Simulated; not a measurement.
# Doping TiC (Fm-3m) with electrons and holes, part 2 of 7

How do λ and ρ of TiC (Fm-3m) move with the band filling?

DFT PBE, scalar-relativistic, plane waves, PAW; PAW set soft_1.

So far. Step 2 (Relaxation): The largest force is now zero by symmetry and the largest stress component 0.017 GPa, small enough for phonons. The relaxed cell has a = 4.333 Å (conventional setting).

## 3. Electron–phonon run: q 4×4×4, k 12×12×12, scattering 16×16×16 (continued)

The Eliashberg function α²F has structure finer than the step of the table below, so its rows give means over 2 meV, whole bins alone (the curve runs from 0.347 to 88.6 meV). Peaks (meV: height): α²F 35.1: 0.244, 62.9: 0.68; α²F tr 35.1: 0.217, 62.9: 0.740.

The Eliashberg function α²F by phonon energy; means over each step:

```
phonon energy (meV)      α²F   α²F tr
                  2        0        0
                  4   8.8e-5   1.2e-5
                  6   4.9e-4   1.8e-4
                  8  0.00133   6.3e-4
                 10  0.00235  0.00167
                 12  0.00437  0.00392
                 14  0.00647  0.00655
                 16  0.00873  0.00962
                 18   0.0107   0.0123
                 20   0.0122   0.0145
                 22   0.0132   0.0156
                 24   0.0139   0.0166
                 26   0.0176   0.0217
                 28   0.0240   0.0296
                 30   0.0353   0.0430
                 32   0.0552   0.0638
                 34    0.123    0.122
                 36    0.120    0.109
                 38   0.0515   0.0486
                 40   0.0419   0.0338
                 42   0.0300   0.0283
                 44   0.0533   0.0460
                 46   0.0262   0.0186
                 48   0.0170   0.0136
                 50  0.00446  0.00459
                 52   1.6e-4   2.0e-4
                 54        0        0
                 56        0        0
                 58        0        0
                 60        0        0
                 62    0.195    0.204
                 64    0.569    0.638
                 66    0.366    0.361
                 68    0.197    0.214
                 70    0.161    0.185
                 72    0.158    0.178
                 74    0.123    0.139
                 76   0.0852    0.109
                 78   0.0846    0.110
                 80   0.0941    0.113
                 82   0.0454   0.0439
                 84   0.0240   0.0255
                 86  0.00231  0.00362
```

Resistivity, by row:

```
T (K)  ρ_xx (μΩ cm)     ρ_yy     ρ_zz  ρ by Ziman's lowest order, mean  ρ by relaxation times, mean  within 2 % of the coarser mesh
   50       0.06697  0.06697  0.06697                           0.1173                      0.07839                              no
   80        0.4116   0.4116   0.4116                           0.6002                       0.4149                             yes
  100        0.8777   0.8777   0.8777                            1.191                         0.86                              no
  150          2.93     2.93     2.93                            3.639                        2.835                              no
  200         6.126    6.126    6.126                            7.143                        5.921                              no
  273         11.97    11.97    11.97                            13.08                        11.54                              no
  300         14.26    14.26    14.26                            15.34                        13.73                              no
  400         22.72    22.72    22.72                            23.65                        21.83                              no
  500         30.78    30.78    30.78                            31.65                        29.54                              no
  600         38.43    38.43    38.43                            39.33                        36.86                              no
```

Some points of the scattering mesh along the symmetry lines, up to three branches each (those of largest λ), at most 39 rows; the frequencies are those of the scattering step, which can differ from the solved and plainly interpolated ones; single rows converge slowly. Mode couplings:

```
    q1      q2      q3  branch  ħω (meV)      λ_q  half width (meV)
  0.25       0    0.25       3     36.42    0.102            0.0617
  0.25       0    0.25       4     62.65    0.183             0.327
  0.25       0    0.25       5     62.65    0.183             0.327
0.4375       0  0.4375       1      34.8    0.182             0.101
0.4375       0  0.4375       4     63.79    0.215               0.4
0.4375       0  0.4375       5     63.79    0.215               0.4
 0.375   0.375    0.75       3     44.45   0.0382            0.0345
 0.375   0.375    0.75       4     67.48   0.0341            0.0709
 0.375   0.375    0.75       6     78.22   0.0294            0.0821
 0.125   0.125    0.25       3     30.84   0.0687            0.0298
 0.125   0.125    0.25       4     63.03   0.0792             0.144
 0.125   0.125    0.25       6      75.9    0.157             0.414
0.0625  0.0625  0.0625       4     62.81    0.266             0.479
0.0625  0.0625  0.0625       5     62.81    0.266             0.479
0.0625  0.0625  0.0625       6     63.35    0.486              0.89
0.3125  0.3125  0.3125       4     67.72  6.25e-7           1.31e-6
0.3125  0.3125  0.3125       5     67.72  6.25e-7           1.31e-6
0.3125  0.3125  0.3125       6     84.65  1.30e-6           4.24e-6
   0.5  0.4375  0.5625       1     32.24  6.40e-8           3.04e-8
   0.5  0.4375  0.5625       2     33.13  1.71e-7           8.59e-8
   0.5  0.4375  0.5625       5     70.63  1.31e-7           2.98e-7
   0.5    0.25    0.75       3     42.68    0.046            0.0383
   0.5    0.25    0.75       4     70.79   0.0623             0.143
   0.5    0.25    0.75       5     70.79   0.0623             0.143
   0.5       0     0.5       1     35.36    0.176               0.1
   0.5       0     0.5       4     63.93    0.209             0.391
   0.5       0     0.5       5     63.93    0.209             0.391
```

The Eliashberg function α²F has structure finer than the step of the table below, so its rows give means over 2.5 meV, whole bins alone (the curve runs from 0.347 to 88.6 meV). Peaks (meV: height): α²F 35.09: 0.244, 62.87: 0.68; Ti 35.09: 0.242, 43.42: 0.079, 62.87: 0.0863; C 62.87: 0.594, 64.26: 0.561.

Table of Eliashberg function α²F by phonon energy; means over each step:

```
phonon energy (meV)      α²F       Ti        C
                2.5   1.2e-5   1.2e-5        0
                5.0   2.3e-4   2.0e-4   2.8e-5
                7.5  0.00111   9.2e-4   1.9e-4
               10.0  0.00239  0.00195   4.0e-4
               12.5  0.00491  0.00409   8.0e-4
               15.0  0.00760  0.00646  0.00111
               17.5   0.0102  0.00887  0.00141
               20.0   0.0122   0.0106  0.00152
               22.5   0.0133   0.0118  0.00151
               25.0   0.0154   0.0139  0.00148
               27.5   0.0222   0.0204  0.00174
               30.0   0.0357   0.0336  0.00204
               32.5   0.0647   0.0625  0.00219
               35.0    0.148    0.146  0.00193
               37.5   0.0581   0.0570   9.9e-4
               40.0   0.0416   0.0409   7.6e-4
               42.5   0.0383   0.0377   6.0e-4
               45.0   0.0394   0.0390   3.8e-4
               47.5   0.0186   0.0184   1.3e-4
               50.0  0.00508  0.00507   4.6e-6
               52.5   7.5e-5   7.5e-5        0
               55.0        0        0        0
               57.5        0        0        0
               60.0        0        0        0
               62.5    0.333   0.0381    0.295
               65.0    0.487   0.0259    0.461
               67.5    0.224   0.0117    0.212
               70.0    0.161  0.00753    0.153
               72.5    0.156  0.00534    0.150
               75.0   0.0979  0.00387   0.0941
               77.5   0.0831  0.00398   0.0792
               80.0   0.0903  0.00390   0.0864
               82.5   0.0393   8.4e-4   0.0385
               85.0   0.0121   1.5e-4   0.0119
```

λ by element:

```
share in the modes' patterns        λ
                          Ti  0.08739
                           C     0.12
```

λ by pair of elements:

```
motions of the sites of        λ
                  Ti-Ti   0.2406
                   Ti-C  -0.2276
                    C-C   0.1944
```

Largest shares of lambda; single rows converge slowly. Strongest modes:

```
    q1      q2       q3  star  branch  ħω (meV)     λ_q  half width (meV)
     0  0.0625    0.125    24       6     67.15    0.41            0.8442
     0  0.0625   -0.125    24       6     69.67  0.3969            0.8801
0.0625  0.4375  -0.4375    48       1     35.52   0.191              0.11
     0  0.0625  -0.0625    12       6     64.55  0.7193             1.369
0.0625   0.375     -0.5    48       1     34.67  0.1721           0.09447
0.0625  0.4375  -0.4375    48       4     65.35  0.1511            0.2947
0.0625   0.375     -0.5    48       4     65.38  0.1499            0.2926
0.0625  0.3125   0.4375    48       4     64.95  0.1444            0.2783
```

300 K. Table of cumulative share of the conductivity, along x by mean free path:

```
mean free path (nm)  cumulative share of the conductivity, along x
               4.47                                        0.00251
               5.01                                        0.00390
               5.62                                        0.00604
               6.31                                        0.00908
               7.08                                         0.0145
               7.94                                         0.0288
               8.91                                         0.0456
                 10                                         0.0810
               11.2                                          0.118
               12.6                                          0.148
               14.1                                          0.210
               15.8                                          0.288
               17.8                                          0.418
               19.9                                          0.570
               22.4                                          0.688
               25.1                                          0.768
               28.2                                          0.802
               31.6                                          0.845
               35.5                                          0.920
               39.8                                          0.946
               44.7                                          0.969
```

Resistivity by mesh:

```
    mesh  T (K)  mean rho (μΩ cm)
16x16x16     50           0.06697
16x16x16    300             14.26
16x16x16    600             38.43
   8x8x8     50           0.05855
   8x8x8    300             16.99
   8x8x8    600             47.14
   4x4x4     50           0.01644
   4x4x4    300              19.4
   4x4x4    600             48.73
```

Harmonic. Thermo, by row:

```
T (K)  F_vib (meV/atom)  S (J/mol-atom/K)  C_V (J/mol-atom/K)
    0             81.81                 0                   0
   50             81.79             0.132               0.507
  100             81.46               1.4                3.94
  150             80.14             3.823               8.283
  200             77.41             6.749               12.11
  250             73.13             9.785               15.07
  300             67.29             12.74               17.26
  350             59.96             15.53               18.86
  400             51.23             18.12               20.04
  450              41.2             20.54               20.93
  500             29.97             22.78                21.6
  550             17.62             24.86               22.13
  600              4.23             26.81               22.54
  650            -10.14             28.62               22.87
  700            -25.42             30.33               23.14
  750            -41.56             31.93               23.36
  800             -58.5             33.45               23.54
  850            -76.21             34.88               23.69
  900            -94.64             36.24               23.82
  950            -113.8             37.53               23.93
 1000            -133.5             38.76               24.03
```

The modes has structure finer than the step of the table below, so its rows give means over 25 cm⁻¹, whole bins alone (the curve runs from -10 to 749 cm⁻¹). Peaks (cm⁻¹: height): C 581.6: 0.0369, 653.2: 0.0119; Ti 281.0: 0.0252, 352.6: 0.0129.

Phonopy on the run's constants, 21x21x21 mesh, Gaussian sigma 5.4 cm⁻¹. Table of modes by wavenumber; means over each step; values in 1/cm⁻¹/cell:

```
wavenumber (cm⁻¹)        C       Ti
               25   3.7e-6   1.1e-5
               50   2.4e-5   1.0e-4
               75   7.2e-5   3.1e-4
              100   1.1e-4   5.4e-4
              125   1.9e-4  0.00103
              150   2.7e-4  0.00177
              175   3.8e-4  0.00306
              200   4.8e-4  0.00504
              225   5.2e-4  0.00809
              250   5.3e-4   0.0153
              275   4.0e-4   0.0228
              300   2.5e-4   0.0165
              325   1.8e-4  0.00930
              350   1.8e-4   0.0103
              375   1.5e-4  0.00969
              400   1.0e-4  0.00797
              425   4.0e-5  0.00358
              450   3.5e-6   6.6e-4
              475   1.3e-6   2.6e-7
              500  0.00447   4.9e-4
              525   0.0171  0.00113
              550   0.0214   6.4e-4
              575   0.0310   5.9e-4
              600  0.00836   1.9e-4
              625  0.00563   1.8e-4
              650   0.0107   3.3e-4
              675   0.0111   2.4e-4
              700  0.00577   9.3e-5
              725   6.5e-4   7.1e-6
```

By its own test the run is not converged in the mesh. λ = 0.207 and 14.3 μΩ cm at 300 K. The run's own test puts 19 % between its two finest meshes on the component of the resistivity at 300 K that moves most, so it is not converged. By the run's own test λ moves by 66 % between its two finest scattering meshes.

Cost of the run (DFPT phonons and electron-phonon coupling, PBE, TiC, 2 atoms, k-mesh 12×12×12, cutoff 420 eV, q-mesh 4×4×4, dense mesh 16×16×16): 83 s of wall time on 8 threads of AMD EPYC 9B14 (Zen 4), shared host.

(Part 2 of 7 ends here.)

[Logs are printed without paths, hosts, clocks, repeated set-up lines and the standing remarks that a program may print on its own settings, such as how far it seeks lower states.]

[Hosts, paths, dates, database ids (printed as entryN), source tags and the programs' standing remarks are cut or masked in the printed files.]
